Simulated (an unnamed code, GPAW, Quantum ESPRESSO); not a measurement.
# The valence band of TlCl as photoemission sees it, part 5 of 7

Wanted: projected DOS of TlCl, weighted into photoemission and X-ray emission spectra, at several levels of theory.

unnamed code, Quantum ESPRESSO 7.5 and GPAW 26.7.0; DFT, PBE, plane-wave PAW, default files, scalar-relativistic (the session's first sound run).

So far, pressure (GPa): step 2 (the base run, PBE) 1.29; step 3 (with spin–orbit coupling, PBE spin-orbit) 1.11; step 4 (with PBEsol) -1.35; step 5 (a coarser DOS mesh, PBE) 1.29; step 6 (the same cell in Quantum ESPRESSO) 0.429.

The database entry behind the starting cell differs from later determinations by our own check (0.1 to 0.3 % short, probably kX units), so it need not match the best structure at ambient conditions.

### 8. Projected DOS and spectra

Level of this step: DFT, PBE, plane waves, ultrasoft GBRV pseudopotentials, scalar-relativistic (Quantum ESPRESSO).

projwfc.x splits the states by atom and shell, which the spectra need, since each shell has its own cross section.

projwfc.in reads:

```
&projwfc
  prefix = 'pes'
  outdir = './tmp'
  filpdos = 'pes'
  ngauss = 0
  degauss = 0.00735
  DeltaE = 0.05
  Emin = -21.09
  Emax = 18.91
/
```

Started as:

```bash
> OMP_NUM_THREADS=1 mpirun -n 4 projwfc.x -nk 4 -in projwfc.in > projwfc.out
```

Log:

```text
[banner, memory and clock lines left out]
Program PROJWFC v.7.5 starts

          URL

     ./tmp/pes.save/

     IMPORTANT: XC functional enforced from input :
     Exchange-correlation= PBE
                           (   1   4   3   4   0   0   0)
     Any further DFT definition will be discarded
     Please, verify this is what you really want

     G-vector sticks info

     Check: negative core charge=   -0.000007

     negative rho (up, down):  6.769E-02 0.000E+00

     Gaussian broadening (read from input): ngauss,degauss=   0    0.007350

     Calling projwave ....

  Problem Sizes
  natomwfc =           13
  nbnd     =           18
  nkstot   =           84
  npwx     =         1647
  nkb      =           36

     Atomic states used for projection
     (read from pseudopotential files):

     state #   1: atom   1 (Tl ), wfc  1 (l=2 m= 1)
     state #   2: atom   1 (Tl ), wfc  1 (l=2 m= 2)
     state #   3: atom   1 (Tl ), wfc  1 (l=2 m= 3)
     state #   4: atom   1 (Tl ), wfc  1 (l=2 m= 4)
     state #   5: atom   1 (Tl ), wfc  1 (l=2 m= 5)
     state #   6: atom   1 (Tl ), wfc  2 (l=0 m= 1)
     state #   7: atom   1 (Tl ), wfc  3 (l=1 m= 1)
     state #   8: atom   1 (Tl ), wfc  3 (l=1 m= 2)
     state #   9: atom   1 (Tl ), wfc  3 (l=1 m= 3)
     state #  10: atom   2 (Cl ), wfc  1 (l=0 m= 1)
     state #  11: atom   2 (Cl ), wfc  2 (l=1 m= 1)
     state #  12: atom   2 (Cl ), wfc  2 (l=1 m= 2)
     state #  13: atom   2 (Cl ), wfc  2 (l=1 m= 3)

 k =   0.0000000000  0.0000000000  0.0000000000
==== e(   1) =    -8.39947 eV ====
     psi = 0.910*[#  10]+0.089*[#   6]
    |psi|^2 = 1.000
==== e(   2) =    -4.55634 eV ====
     psi = 0.500*[#   1]+0.500*[#   4]
    |psi|^2 = 1.000
==== e(   3) =    -4.55634 eV ====
     psi = 0.500*[#   1]+0.500*[#   4]
    |psi|^2 = 1.000
==== e(   4) =    -4.31145 eV ====
     psi = 0.333*[#   2]+0.333*[#   3]+0.333*[#   5]
    |psi|^2 = 1.000
==== e(   5) =    -4.31145 eV ====
     psi = 0.333*[#   2]+0.333*[#   3]+0.333*[#   5]
    |psi|^2 = 1.000
==== e(   6) =    -4.31145 eV ====
     psi = 0.333*[#   2]+0.333*[#   3]+0.333*[#   5]
    |psi|^2 = 1.000
==== e(   7) =     0.81993 eV ====
     psi = 0.910*[#   6]+0.089*[#  10]
    |psi|^2 = 0.999
==== e(   8) =     3.85449 eV ====
     psi = 0.310*[#  11]+0.310*[#  12]+0.310*[#  13]+0.023*[#   7]+0.023*[#   8]
          +0.023*[#   9]
    |psi|^2 = 0.999
==== e(   9) =     3.85449 eV ====
     psi = 0.310*[#  11]+0.310*[#  12]+0.310*[#  13]+0.023*[#   7]+0.023*[#   8]
          +0.023*[#   9]
    |psi|^2 = 0.999
==== e(  10) =     3.85449 eV ====
     psi = 0.310*[#  11]+0.310*[#  12]+0.310*[#  13]+0.023*[#   7]+0.023*[#   8]
          +0.023*[#   9]
    |psi|^2 = 0.999
==== e(  11) =    13.19693 eV ====

    |psi|^2 = 0.000
==== e(  12) =    13.19693 eV ====

    |psi|^2 = 0.000
==== e(  13) =    13.19832 eV ====
     psi = 0.309*[#   7]+0.309*[#   8]+0.309*[#   9]+0.023*[#  11]+0.023*[#  12]
          +0.023*[#  13]
    |psi|^2 = 0.995
==== e(  14) =    13.19832 eV ====
     psi = 0.309*[#   7]+0.309*[#   8]+0.309*[#   9]+0.023*[#  11]+0.023*[#  12]
          +0.023*[#  13]
    |psi|^2 = 0.995
==== e(  15) =    13.19832 eV ====
     psi = 0.309*[#   7]+0.309*[#   8]+0.309*[#   9]+0.023*[#  11]+0.023*[#  12]
          +0.023*[#  13]
    |psi|^2 = 0.995
==== e(  16) =    17.90222 eV ====

    |psi|^2 = 0.001
[...]
k =   0.0000000000  0.0000000000  0.0833333333
[...]
psi = 0.895*[#  10]+0.075*[#   6]+0.010*[#   7]+0.010*[#   8]+0.010*[#   9]

[...]
psi = 0.500*[#   1]+0.500*[#   4]
[...]
psi = 0.500*[#   1]+0.500*[#   4]
[...]
psi = 0.333*[#   2]+0.333*[#   3]+0.333*[#   5]
[...]
psi = 0.333*[#   2]+0.333*[#   3]+0.333*[#   5]
[...]
psi = 0.333*[#   2]+0.333*[#   3]+0.333*[#   5]
[...]
psi = 0.868*[#   6]+0.085*[#  10]+0.012*[#  11]+0.012*[#  12]+0.012*[#  13]
          +0.004*[#   7]+0.004*[#   8]+0.004*[#   9]
[...]
psi = 0.311*[#  11]+0.311*[#  12]+0.311*[#  13]+0.022*[#   7]+0.022*[#   8]
          +0.022*[#   9]
[...]
psi = 0.311*[#  11]+0.311*[#  12]+0.311*[#  13]+0.022*[#   7]+0.022*[#   8]
          +0.022*[#   9]
[...]
psi = 0.298*[#  11]+0.298*[#  12]+0.298*[#  13]+0.026*[#   7]+0.026*[#   8]
          +0.026*[#   9]+0.019*[#   6]+0.005*[#  10]
[...]
psi = 0.226*[#   7]+0.226*[#   8]+0.226*[#   9]+0.030*[#   6]+0.019*[#  11]
          +0.019*[#  12]+0.019*[#  13]+0.011*[#  10]
[...]
psi = 0.308*[#   7]+0.308*[#   8]+0.308*[#   9]+0.022*[#  11]+0.022*[#  12]
          +0.022*[#  13]
[...]
psi = 0.308*[#   7]+0.308*[#   8]+0.308*[#   9]+0.022*[#  11]+0.022*[#  12]
          +0.022*[#  13]
[...]
psi = 0.065*[#   7]+0.065*[#   8]+0.065*[#   9]+0.008*[#   6]+0.004*[#  11]
          +0.004*[#  12]+0.004*[#  13]+0.003*[#  10]
[...]
psi = 0.002*[#   7]+0.002*[#   8]+0.002*[#   9]
[...]
psi = 0.002*[#   7]+0.002*[#   8]+0.002*[#   9]
[...]
psi = 0.002*[#   7]+0.002*[#   8]+0.002*[#   9]
[...]
k =   0.0000000000  0.0000000000  0.1666666667
[...]
psi = 0.868*[#  10]+0.048*[#   6]+0.028*[#   7]+0.028*[#   8]+0.028*[#   9]

[...]
psi = 0.500*[#   1]+0.500*[#   4]
[...]
psi = 0.499*[#   1]+0.499*[#   4]
[...]
psi = 0.333*[#   2]+0.333*[#   3]+0.333*[#   5]
[...]
psi = 0.333*[#   2]+0.333*[#   3]+0.333*[#   5]
[...]
psi = 0.333*[#   2]+0.333*[#   3]+0.333*[#   5]
[...]
+0.008*[#   7]+0.008*[#   8]+0.008*[#   9]
[...]
+0.018*[#   9]
[...]
+0.018*[#   9]
[...]
+0.035*[#   8]+0.035*[#   9]+0.016*[#  10]
[...]
+0.023*[#  11]+0.023*[#  12]+0.023*[#  13]
[...]
+0.018*[#  13]
[...]
+0.018*[#  13]
[...]
psi = 0.004*[#   7]+0.004*[#   8]+0.004*[#   9]+0.001*[#  10]
[...]
psi = 0.006*[#   7]+0.006*[#   8]+0.006*[#   9]
[...]
psi = 0.006*[#   7]+0.006*[#   8]+0.006*[#   9]
[...]
k =   0.0000000000  0.0000000000  0.2500000000
[...]
psi = 0.500*[#   1]+0.500*[#   4]
[...]
+0.002*[#   3]+0.002*[#   5]
[...]
+0.001*[#  12]+0.001*[#  13]
[...]
+0.024*[#   8]+0.024*[#   9]+0.005*[#   1]+0.005*[#   4]
[...]
+0.038*[#   9]+0.018*[#  10]
[...]
+0.007*[#   8]+0.007*[#   9]
[...]
+0.044*[#  12]+0.044*[#  13]
[...]
+0.025*[#  13]+0.014*[#   6]
[...]
psi = 0.008*[#   7]+0.008*[#   8]+0.008*[#   9]+0.002*[#   6]
[...]
+0.034*[#   8]+0.034*[#   9]+0.027*[#  10]+0.002*[#   1]+0.002*[#   4]

[...]
+0.064*[#   9]+0.006*[#   6]+0.004*[#  10]+0.001*[#   1]+0.001*[#   4]

[...]
psi = 0.001*[#   6]
[...]
+0.001*[#   6]+0.001*[#   7]+0.001*[#   8]+0.001*[#   9]
[...]
+0.037*[#   8]+0.037*[#   9]+0.008*[#  10]+0.003*[#   1]+0.003*[#   4]

[...]
+0.039*[#   8]+0.039*[#   9]+0.004*[#   1]+0.004*[#   4]
[...]
+0.039*[#   8]+0.039*[#   9]+0.021*[#  10]+0.001*[#   1]+0.001*[#   4]

[...]
+0.043*[#   8]+0.043*[#   9]+0.008*[#  10]+0.002*[#   1]+0.002*[#   4]

[...]
+0.046*[#   8]+0.046*[#   9]+0.002*[#   1]+0.002*[#   4]
[...]
psi = 0.004*[#   6]
[...]
+0.015*[#   8]+0.015*[#   9]+0.007*[#  10]+0.005*[#   1]+0.005*[#   4]

[...]
+0.002*[#   9]+0.002*[#   2]+0.002*[#   3]+0.002*[#   5]
[...]
+0.014*[#   8]+0.014*[#   9]+0.005*[#   1]+0.005*[#   4]
[...]
psi = 0.499*[#   1]+0.499*[#   4]
[...]
psi = 0.498*[#   1]+0.498*[#   4]
[...]
psi = 0.498*[#   1]+0.498*[#   4]
[...]
psi = 0.498*[#   1]+0.498*[#   4]
[...]
+0.029*[#   8]+0.029*[#   9]+0.027*[#  10]+0.002*[#   1]+0.002*[#   4]

[...]
+0.009*[#   9]+0.001*[#   6]+0.001*[#   2]+0.001*[#   3]+0.001*[#   5]

[...]
k =   0.0833333333  0.1666666667  0.4166666667
[...]
psi = 0.499*[#   1]+0.499*[#   4]
[...]
+0.029*[#   8]+0.029*[#   9]+0.008*[#  10]+0.004*[#   1]+0.004*[#   4]

[...]
+0.003*[#   9]+0.001*[#   2]+0.001*[#   3]+0.001*[#   5]
[...]
k
[... cut ...]
[...]
k =   0.1666666667  0.1666666667  0.1666666667
[...]
psi = 0.497*[#   1]+0.497*[#   4]
[...]
psi = 0.497*[#   1]+0.497*[#   4]
[...]
k =   0.1666666667  0.1666666667  0.2500000000
[...]
+0.024*[#   9]+0.001*[#   2]+0.001*[#   3]+0.001*[#   5]
[...]
k =   0.1666666667  0.1666666667  0.3333333333
[...]
+0.001*[#   6]+0.001*[#   7]+0.001*[#   8]+0.001*[#   9]
[...]
+0.039*[#   8]+0.039*[#   9]+0.027*[#  10]+0.002*[#   1]+0.002*[#   4]

[...]
+0.013*[#   9]+0.002*[#   2]+0.002*[#   3]+0.002*[#   5]
[...]
psi = 0.007*[#   7]+0.007*[#   8]+0.007*[#   9]
[...]
k =   0.1666666667  0.1666666667  0.4166666667
[...]
+0.002*[#   6]+0.001*[#  10]
[...]
+0.001*[#  10]
[...]
+0.040*[#   8]+0.040*[#   9]+0.008*[#  10]+0.003*[#   1]+0.003*[#   4]

[...]
+0.004*[#   9]+0.002*[#   2]+0.002*[#   3]+0.002*[#   5]
[...]
+0.003*[#   8]+0.003*[#   9]
[...]
+0.004*[#  13]
[...]
psi = 0.001*[#  11]+0.001*[#  12]+0.001*[#  13]
[...]
psi = 0.007*[#   7]+0.007*[#   8]+0.007*[#   9]+0.005*[#   6]
[...]
psi = 0.002*[#   7]+0.002*[#   8]+0.002*[#   9]
[...]
psi = 0.002*[#   7]+0.002*[#   8]+0.002*[#   9]
[...]
k =   0.1666666667  0.1666666667 -0.5000000000
[...]
+0.003*[#   3]+0.003*[#   5]
[...]
psi = 0.500*[#   1]+0.500*[#   4]
[...]
+0.002*[#  13]
[...]
psi = 0.330*[#   2]+0.330*[#   3]+0.330*[#   5]+0.010*[#  10]
[...]
+0.002*[#   6]
[...]
+0.040*[#   8]+0.040*[#   9]+0.004*[#   1]+0.004*[#   4]
[...]
+0.054*[#   9]+0.022*[#  10]
[...]
+0.002*[#   5]
[...]
+0.005*[#   8]+0.005*[#   9]
[...]
+0.061*[#  12]+0.061*[#  13]
[...]
psi = 0.316*[#   7]+0.316*[#   8]+0.316*[#   9]
[...]
+0.032*[#  12]+0.032*[#  13]
[...]
psi = 0.001*[#  11]+0.001*[#  12]+0.001*[#  13]
[...]
psi = 0.002*[#   7]+0.002*[#   8]+0.002*[#   9]+0.001*[#  10]
[...]
psi = 0.007*[#   7]+0.007*[#   8]+0.007*[#   9]+0.006*[#   6]
[...]
psi = 0.001*[#   7]+0.001*[#   8]+0.001*[#   9]
[...]
k =   0.1666666667  0.2500000000  0.2500000000
[...]
+0.001*[#  11]+0.001*[#  12]+0.001*[#  13]
[...]
psi = 0.331*[#   2]+0.331*[#   3]+0.331*[#   5]+0.007*[#  10]
[...]
+0.044*[#   8]+0.044*[#   9]+0.040*[#  10]
[...]
+0.048*[#   9]
[...]
+0.022*[#   9]+0.001*[#   6]+0.001*[#   2]+0.001*[#   3]+0.001*[#   5]

[...]
psi = 0.250*[#  11]+0.250*[#  12]+0.250*[#  13]+0.247*[#   6]
[...]
+0.020*[#  11]+0.020*[#  12]+0.020*[#  13]
[...]
+0.047*[#  13]
[...]
+0.016*[#  11]+0.016*[#  12]+0.016*[#  13]
[...]
psi = 0.005*[#   6]+0.004*[#   7]+0.004*[#   8]+0.004*[#   9]
[...]
psi = 0.011*[#   7]+0.011*[#   8]+0.011*[#   9]
[...]
+0.001*[#  13]
[...]
k =   0.1666666667  0.2500000000  0.3333333333
[...]
+0.003*[#   3]+0.003*[#   5]+0.002*[#   6]
[...]
psi = 0.485*[#   1]+0.485*[#   4]+0.009*[#   2]+0.009*[#   3]+0.009*[#   5]

    |psi|^2 = 1.000
==== e(   3) =    -4.40083 eV ====
     psi = 0.322*[#   2]+0.322*[#   3]+0.322*[#   5]+0.014*[#   1]+0.014*[#   4]
          +0.002*[#  11]+0.002*[#  12]+0.002*[#  13]
    |psi|^2 = 1.000
==== e(   4) =    -4.37603 eV ====
     psi = 0.210*[#   2]+0.210*[#   3]+0.210*[#   5]+0.183*[#   1]+0.183*[#   4]

    |psi|^2 = 1.000
==== e(   5) =    -4.35853 eV ====
     psi = 0.316*[#   1]+0.316*[#   4]+0.122*[#   2]+0.122*[#   3]+0.122*[#   5]

    |psi|^2 = 1.000
==== e(   6) =    -4.33730 eV ====
     psi = 0.330*[#   2]+0.330*[#   3]+0.330*[#   5]+0.009*[#  10]
    |psi|^2 = 1.000
==== e(   7) =     0.71182 eV ====
     psi = 0.596*[#   6]+0.078*[#  11]+0.078*[#  12]+0.078*[#  13]+0.047*[#   7]
          +0.047*[#   8]+0.047*[#   9]+0.025*[#  10]
    |psi|^2 = 0.999
==== e(   8) =     3.13213 eV ====
     psi = 0.273*[#  11]+0.273*[#  12]+0.273*[#  13]+0.056*[#   7]+0.056*[#   8]
          +0.056*[#   9]+0.005*[#   6]+0.004*[#  10]
    |psi|^2 = 0.998
==== e(   9) =     3.83817 eV ====
     psi = 0.316*[#  11]+0.316*[#  12]+0.316*[#  13]+0.014*[#   7]+0.014*[#   8]
          +0.014*[#   9]+0.002*[#   2]+0.002*[#   3]+0.002*[#   5]+0.002*[#   6]

    |psi|^2 = 0.995
==== e(  10) =     4.68777 eV ====
     psi = 0.301*[#   6]+0.229*[#  11]+0.229*[#  12]+0.229*[#  13]+0.003*[#   7]
          +0.003*[#   8]+0.003*[#   9]
```

This step gave:

- gap from the DOS mesh: 2.083 eV

[end of part 5 of 7]

[Logs are printed without paths, hosts, clocks, repeated set-up lines and the standing remarks that a program may print on its own settings, such as how far it seeks lower states.]

[Hosts, paths, dates, database ids (printed as entryN), source tags and the programs' standing remarks are cut or masked in the printed files.]

[Maps of the electrostatic potential energy from the unnamed code leave out the sawtooth potential of an applied field or a dipole correction, so their vacuum need not be flat; work functions include it.]

[Peak lists hold at most the 14 tallest peaks of each spectrum; further lines can be left out.]
